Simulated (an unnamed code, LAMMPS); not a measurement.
## How settings change the result for glassy 69P2O5-27MgO-4Sc2O3 (mol %) (145 atoms)

Aim: see how far forces, energy, pressure and gap of glassy 69P2O5-27MgO-4Sc2O3 (mol %) (145 atoms) move when the settings change, and what each change costs. A setting counts as converged where the r.m.s. difference of forces stays under 1 % of the r.m.s. force.

Main program and level: unnamed code; Kohn-Sham DFT, PBE, PAW (set soft_2), plane waves.

Most raw output is cut from this account.

## Step 1: The starting structure

The cell holds 145 atoms: 36 P, 7 Mg, 2 Sc and 100 O. Cell: a = 12.550 Å, b = 12.550 Å, c = 12.550 Å, α = 90.0°, β = 90.0°, γ = 90.0°. 145 atoms (36 P, 7 Mg, 2 Sc, 100 O) placed at random at 2.46 g/cm³, melted at 4000 K for 10 ps at fixed volume with the Morse and Coulomb pair potential with partial charges (Pedone, Malavasi, Menziani, Cormack and Segre, J. Phys. Chem. B 110, 11780 (2006)). Quenched from 4000 K to 300 K at 25 K/ps and fixed volume, held 10 ps at zero pressure.

Before any run, some limits are plain. The quench rate of 25 K/ps is orders of magnitude faster than experiment, which tends to freeze in extra defects. The network of bonds at the start is that of the classical potential that made the cell, and needn't be the one that DFT or experiment would give. Sampling is at Γ alone, for a cell whose shortest periodic width is 13 Å.

## Step 2: Making the structure

A classical potential supplies the starting structure, since it reaches far longer times than DFT.

This step: classical MD, Morse and Coulomb pair potential with partial charges (Pedone, Malavasi, Menziani, Cormack and Segre, J. Phys. Chem. B 110, 11780 (2006)) (LAMMPS 22 Jul 2025 - Update 4).

File in.lmp:

```
# melt-quench of P36Mg7Sc2O100
units metal
atom_style charge
boundary p p p
region box block 0 12.6146 0 12.6146 0 12.6146
create_box 4 box
mass 1 30.9738   # P
mass 2 24.3050   # Mg
mass 3 44.9559   # Sc
mass 4 15.9990   # O
create_atoms 1 random 36 57164 NULL overlap 1.5 maxtry 2000
create_atoms 2 random 7 57171 NULL overlap 1.5 maxtry 2000
create_atoms 3 random 2 57178 NULL overlap 1.5 maxtry 2000
create_atoms 4 random 100 57185 NULL overlap 1.5 maxtry 2000
pair_style hybrid/overlay pedone 5.5 coul/long 8.0
pair_coeff * * coul/long
pair_coeff 1 4 pedone 0.831326 2.585833 1.800790 1   # P-O
pair_coeff 2 4 pedone 0.038908 2.281000 2.586153 5   # Mg-O
pair_coeff 3 4 pedone 0.000333 3.144445 3.200000 2.6   # Sc-O
pair_coeff 4 4 pedone 0.042395 1.379316 3.618701 22   # O-O
set type 1 charge 3
set type 2 charge 1.2
set type 3 charge 1.8
set type 4 charge -1.2
kspace_style pppm 1.0e-4
neigh_modify delay 0 every 1 check yes
thermo_style custom step time temp pe press density
thermo_modify norm yes
timestep 0.002
thermo 100
min_style cg
minimize 1e-4 1e-4 200 2000
reset_timestep 0
velocity all create 4000 57165 mom yes dist gaussian
# [... 11 lines left out ...]
fix md all nvt temp 4000 300 0.2
run 74000 post no
unfix md
thermo 1666
fix md all npt temp 300 300 0.2 iso 0 0 2
run 5000 post no
unfix md
write_dump all custom glass.dump id type xs ys zs modify sort id
```

Run with:

```console
$ lmp -in in.lmp -log none -nocite
```

## Step 3: Plane-wave single point

The first run fixes the reference, at a cutoff of 420 eV.

File input.yaml:

```yaml
crystal:
  lattice:
    - [12.5505, 0.0, 0.0]
    - [0.0, 12.5505, 0.0]
    - [0.0, 0.0, 12.5505]
  atoms:
    - { symbol: P, position: [0.35518, 0.61908, 0.06084] }
    - { symbol: P, position: [0.96273, 0.43853, 0.68665] }
    - { symbol: P, position: [0.548, 0.23133, 0.33566] }
    - { symbol: P, position: [0.54534, 0.88677, 0.16864] }
    - { symbol: P, position: [0.89829, 0.64649, 0.57568] }
    - { symbol: P, position: [0.32773, 0.51478, 0.83434] }
    - { symbol: P, position: [0.87733, 0.8025, 0.94332] }
    - { symbol: P, position: [0.78991, 0.2586, 0.65897] }
    - { symbol: P, position: [0.32533, 0.00433, 0.17814] }
    - { symbol: P, position: [0.6569, 0.7343, 0.01024] }
    - { symbol: P, position: [0.8612, 0.79633, 0.31644] }
    - { symbol: P, position: [0.50634, 0.708, 0.33795] }
    - { symbol: P, position: [0.60467, 0.37056, 0.53231] }
    - { symbol: P, position: [0.69288, 0.40744, 0.93484] }
    - { symbol: P, position: [0.22303, 0.98906, 0.95906] }
    - { symbol: P, position: [0.22044, 0.91704, 0.38725] }
    - { symbol: P, position: [0.42663, 0.10165, 0.86785] }
    - { symbol: P, position: [0.77764, 0.83327, 0.66271] }
    - { symbol: P, position: [0.03241, 0.78049, 0.14803] }
    - { symbol: P, position: [0.84736, 0.04461, 0.55049] }
    - { symbol: P, position: [0.08661, 0.00811, 0.56536] }
    - { symbol: P, position: [0.73246, 0.53533, 0.13315] }
    - { symbol: P, position: [0.00607, 0.16613, 0.23321] }
    - { symbol: P, position: [0.4522, 0.10907, 0.62404] }
    - { symbol: P, position: [0.57532, 0.59423, 0.81168] }
    - { symbol: P, position: [0.31122, 0.30005, 0.95612] }
    - { symbol: P, position: [0.43753, 0.88494, 0.50131] }
    - { symbol: P, position: [0.07539, 0.20086, 0.99173] }
    - { symbol: P, position: [0.22736, 0.21318, 0.60769] }
    - { symbol: P, position: [0.90122, 0.04507, 0.88974] }
    - { symbol: P, position: [0.21841, 0.38376, 0.43211] }
    - { symbol: P, position: [0.31947, 0.55956, 0.58451] }
    [... 107 atom lines left out ...]
    - { symbol: O, position: [0.79921, 0.05309, 0.44099] }
    - { symbol: O, position: [0.09098, 0.46947, 0.15933] }
    - { symbol: O, position: [0.09092, 0.67299, 0.17112] }
    - { symbol: O, position: [0.13904, 0.97385, 0.46016] }
    - { symbol: O, position: [0.25265, 0.6539, 0.55237] }
    - { symbol: O, position: [0.14807, 0.1155, 0.58753] }
kpoints:
  mp_grid: { grid: [1, 1, 1] }
hamiltonian:
  xc: pbe
scf:
  occupations: { method: fixed }
output:
  forces: true
  stress: true
  populations: true
  dos:
    method: { smearing: { sigma: 0.15 } }
    de: 0.1
    projected: { site_lists: { Mg: [Mg], O: [O], P: [P], Sc: [Sc] } }
  eigenvalues: true
  write_density: true
  write_potential: true
  volumetric_format: npy
```

Run with:

```console
$ dft run input.yaml --threads 8 --pin off --max-ram 15872MiB --backend cpu --events-out ev --progress --plain --runs-dir out
```

Wall time 12 s (8 threads of AMD EPYC 9R45, shared host); peak memory 3.3 GiB; 84 s of CPU time.

The program notes that the exchange-correlation potential is rough where the density is thin.

The run gave:

- free energy: -101724.7799 eV
- free energy per atom: -701.5502 eV/atom
- SCF cycles: 11
- pressure: 1.144 GPa
- r.m.s. force component: 1.489 eV/Å
- longest force: 6.305 eV/Å
- Fermi energy: 4.132 eV
- gap (highest filled to lowest empty level): 1.076 eV
- spilling of the projection: 0.01656

The r.m.s. force component of 1.5 eV/Å and the pressure of 1.1 GPa set the scale for the differences below.

## Step 4: Support functions medium

The cell is solved in localised support functions. Besides, the program derives a nominal cutoff of 464 eV for this run, against the reference's 420.

This step: Kohn-Sham DFT, PBE, PAW (set soft_2), localised support functions (medium) (unnamed code).

input.yaml, as its differences from that of step 3:

```diff
@@ -13,2 +13,4 @@
   occupations: { method: fixed }
+  eigensolver: { kind: { support_functions: { accuracy: medium } } }
+  max_iter: 150
 output:
@@ -22,4 +24 @@
   eigenvalues: true
-  write_density: true
-  write_potential: true
-  volumetric_format: npy
```

It took 56 s on 8 threads; peak memory 4.6 GiB; 7.1 min of CPU time.

The program notes that the band table was not solved further than the SCF left it and it switched symmetry off.

Keys that differ from the reference: support_functions.accuracy = "medium" and scf.max_iter = 150.

Forces differ from the reference by 0.86 meV/Å r.m.s., 0.058 % of their size, well within a tolerance of 1 %; the energy by -5.7 meV/atom. It took 56 s and 15 cycles; the reference's time can't be set against it, since the two runs asked for unlike analyses.

## Step 5: Own harder PAW set (930 eV)

The potentials are swapped, which tests an error that a higher cutoff doesn't remove. Both sets freeze the same number of core electrons. Besides, the cutoff goes from 420 to 930 eV.

This step: Kohn-Sham DFT, PBE, PAW (dft set), plane waves (unnamed code).

input.yaml, as its differences from that of step 4:

```diff
@@ -11,6 +11,5 @@
   xc: pbe
+  pseudopotentials: { kind: paw, source: dft }
 scf:
   occupations: { method: fixed }
-  eigensolver: { kind: { support_functions: { accuracy: medium } } }
-  max_iter: 150
 output:
```

It took 49 s on 8 threads; peak memory 9.8 GiB; 5.2 min of CPU time.

Keys that differ from the reference: hamiltonian.pseudopotentials.kind = "paw" and hamiltonian.pseudopotentials.source = "dft".

Forces differ from the reference by 8.1 meV/Å r.m.s., 0.55 % of their size; the gap by -0.01 eV. It took 49 s and 15 cycles; the reference's time can't be set against it, since the two runs asked for unlike analyses.

## Step 6: Support functions low

With localised support functions most steps grow linearly with size, though the diagonalisation grows faster unless the density matrix is cut; this run measures error and cost at this size.

This step: Kohn-Sham DFT, PBE, PAW (set soft_2), localised support functions (low) (unnamed code).

input.yaml, the sections that differ from step 5:

```yaml
hamiltonian:
  xc: pbe
scf:
  occupations: { method: fixed }
  eigensolver: { kind: { support_functions: { accuracy: low } } }
  max_iter: 150
output:
  forces: true
  stress: true
  populations: true
  dos:
    method: { smearing: { sigma: 0.1 } }
    de: 0.1
    projected: { site_lists: { Mg: [Mg], O: [O], P: [P], Sc: [Sc] } }
  eigenvalues: true
# crystal, kpoints: as in step 5
```

Run time: 50 s. Hardware: 8 threads; peak memory 4.6 GiB; 6.4 min of CPU time.

Keys that differ from the reference: support_functions.accuracy = "low" and scf.max_iter = 150.

Forces differ from the reference by 1.1 meV/Å r.m.s., 0.071 % of their size, well within a tolerance of 1 %; the energy by -5.7 meV/atom and the pressure by +0.02 GPa. It took 50 s and 13 cycles; the reference's time can't be set against it, since the two runs asked for unlike analyses.

## Step 7: R2SCAN+rVV10 (500 eV)

The model changes to r2SCAN+rVV10: the semilocal functional is swapped along with the treatment of dispersion, so the differences belong to both. Besides, the cutoff goes from 420 to 500 eV.

This step: Kohn-Sham DFT, r2SCAN+rVV10, PAW (set soft_2), plane waves (unnamed code).

input.yaml, as its differences from that of step 6:

```diff
@@ -10,7 +10,6 @@
 hamiltonian:
-  xc: pbe
+  xc: r2scan
+  dispersion: rvv10
 scf:
   occupations: { method: fixed }
-  eigensolver: { kind: { support_functions: { accuracy: low } } }
-  max_iter: 150
 output:
```

The job ended after 75 s (8 threads; peak memory 8.1 GiB; 9.3 min of CPU time).

Keys that differ from the reference: hamiltonian.dispersion = "rvv10" and hamiltonian.xc = "r2scan".

Forces differ from the reference by 220 meV/Å r.m.s., 15 % of their size; the pressure by -6.1 GPa and the gap by +0.68 eV. It took 75 s and 11 cycles; the reference's time can't be set against it, since the two runs asked for unlike analyses.

## Step 8: Cutoff 300 eV

The basis is cut, and this run measures the price in accuracy. It goes from 420 to 300 eV.

This step: Kohn-Sham DFT, PBE, PAW (set soft_2), plane waves (unnamed code).

input.yaml, the sections that differ from step 7:

```yaml
hamiltonian:
  xc: pbe
output:
  forces: true
  stress: true
  populations: true
  dos:
    method: { smearing: { sigma: 0.15 } }
    de: 0.1
    projected: { site_lists: { Mg: [Mg], O: [O], P: [P], Sc: [Sc] } }
  eigenvalues: true
basis:
  ecutwfc: "300 eV"
# crystal, kpoints, scf: as in step 7
```

Elapsed: 7.4 s, on 8 threads; peak memory 2.2 GiB; 53 s of CPU time.

The program notes that the cutoff lies under the one recommended for these potentials.

Forces differ from the reference by 52 meV/Å r.m.s., 3.5 % of their size, over a tolerance of 1 %; the energy by +309 meV/atom, the pressure by +0.47 GPa and the gap by -0.018 eV. The setting is coarser than the default on purpose.

## Step 9: Cutoff 350 eV

The basis is cut, and this run measures the price in accuracy. It goes from 420 to 350 eV.

input.yaml, as its differences from that of step 8:

```diff
@@ -18,3 +18,3 @@
   dos:
-    method: { smearing: { sigma: 0.15 } }
+    method: { smearing: { sigma: 0.08 } }
     de: 0.1
@@ -23,2 +23,2 @@
 basis:
-  ecutwfc: "300 eV"
+  ecutwfc: "350 eV"
```

Run time: 9.3 s. Hardware: 8 threads; peak memory 2.6 GiB; 68 s of CPU time.

Forces differ from the reference by 7.5 meV/Å r.m.s., 0.51 % of their size, within a tolerance of 1 %; the energy by +60 meV/atom, the pressure by -0.093 GPa and the gap by -0.0057 eV.

## Step 10: With basis.ecutrho_ratio = 12

Changed here: basis.ecutrho_ratio = 12.

input.yaml, as its differences from that of step 9:

```diff
@@ -18,3 +18,3 @@
   dos:
-    method: { smearing: { sigma: 0.08 } }
+    method: { smearing: { sigma: 0.15 } }
     de: 0.1
@@ -23,2 +23,2 @@
 basis:
-  ecutwfc: "350 eV"
+  ecutrho_ratio: 12
```

The job ended after 14 s (8 threads; peak memory 5.7 GiB; 1.7 min of CPU time).

Forces differ from the reference by 0.003 meV/Å r.m.s., 2.0e-4 % of their size.

## Step 11: All settings compared

Differences are against the plane-wave reference (Kohn-Sham DFT, PBE, PAW (set soft_2), plane waves), whose r.m.s. force component is 1.49 eV/Å. Energies are set beside the reference only for runs with its functional, potentials and electron count. The program adds a Pulay correction for the finite basis to its stress, so pressure follows the cutoff otherwise than in a code without one. Times are for 8 threads of AMD EPYC 9R45, shared host. The reference's time includes grids, which some other runs skip.

```
                        run  Δ force, r.m.s. (meV/Å)  share of r.m.s. force (%)  Δ energy (meV/atom)  Δ pressure (GPa)  Δ gap (eV)  cycles   time  host memory (GiB)
                  reference                        -                          -                    -                 -           -      11   12 s                3.3
   support functions medium                    0.862                     0.0579                -5.66            0.0191     -6.0e-4      15   56 s                4.6
own harder PAW set (930 eV)                     8.14                      0.547                    -           -0.0174       -0.01      15   49 s                9.8
      support functions low                     1.06                     0.0714                -5.65              0.02     -3.0e-4      13   50 s                4.6
      r2SCAN+rVV10 (500 eV)                      220                       14.8                    -             -6.08       0.678      11   75 s                8.1
              cutoff 300 eV                     51.9                       3.49                  309             0.465     -0.0183      11  7.4 s                2.2
              cutoff 350 eV                     7.53                      0.506                 59.5           -0.0932     -0.0057      11  9.3 s                2.6
   basis.ecutrho_ratio = 12                    0.003                     2.0e-4               -0.005                 0           0      11   14 s                5.7
```

[end of part 1 of 2]

[Logs are printed without paths, hosts, clocks, repeated set-up lines and the standing remarks that a program may print on its own settings, such as how far it seeks lower states.]

[Hosts, paths, dates, database ids (printed as entryN), source tags and the programs' standing remarks are cut or masked in the printed files.]
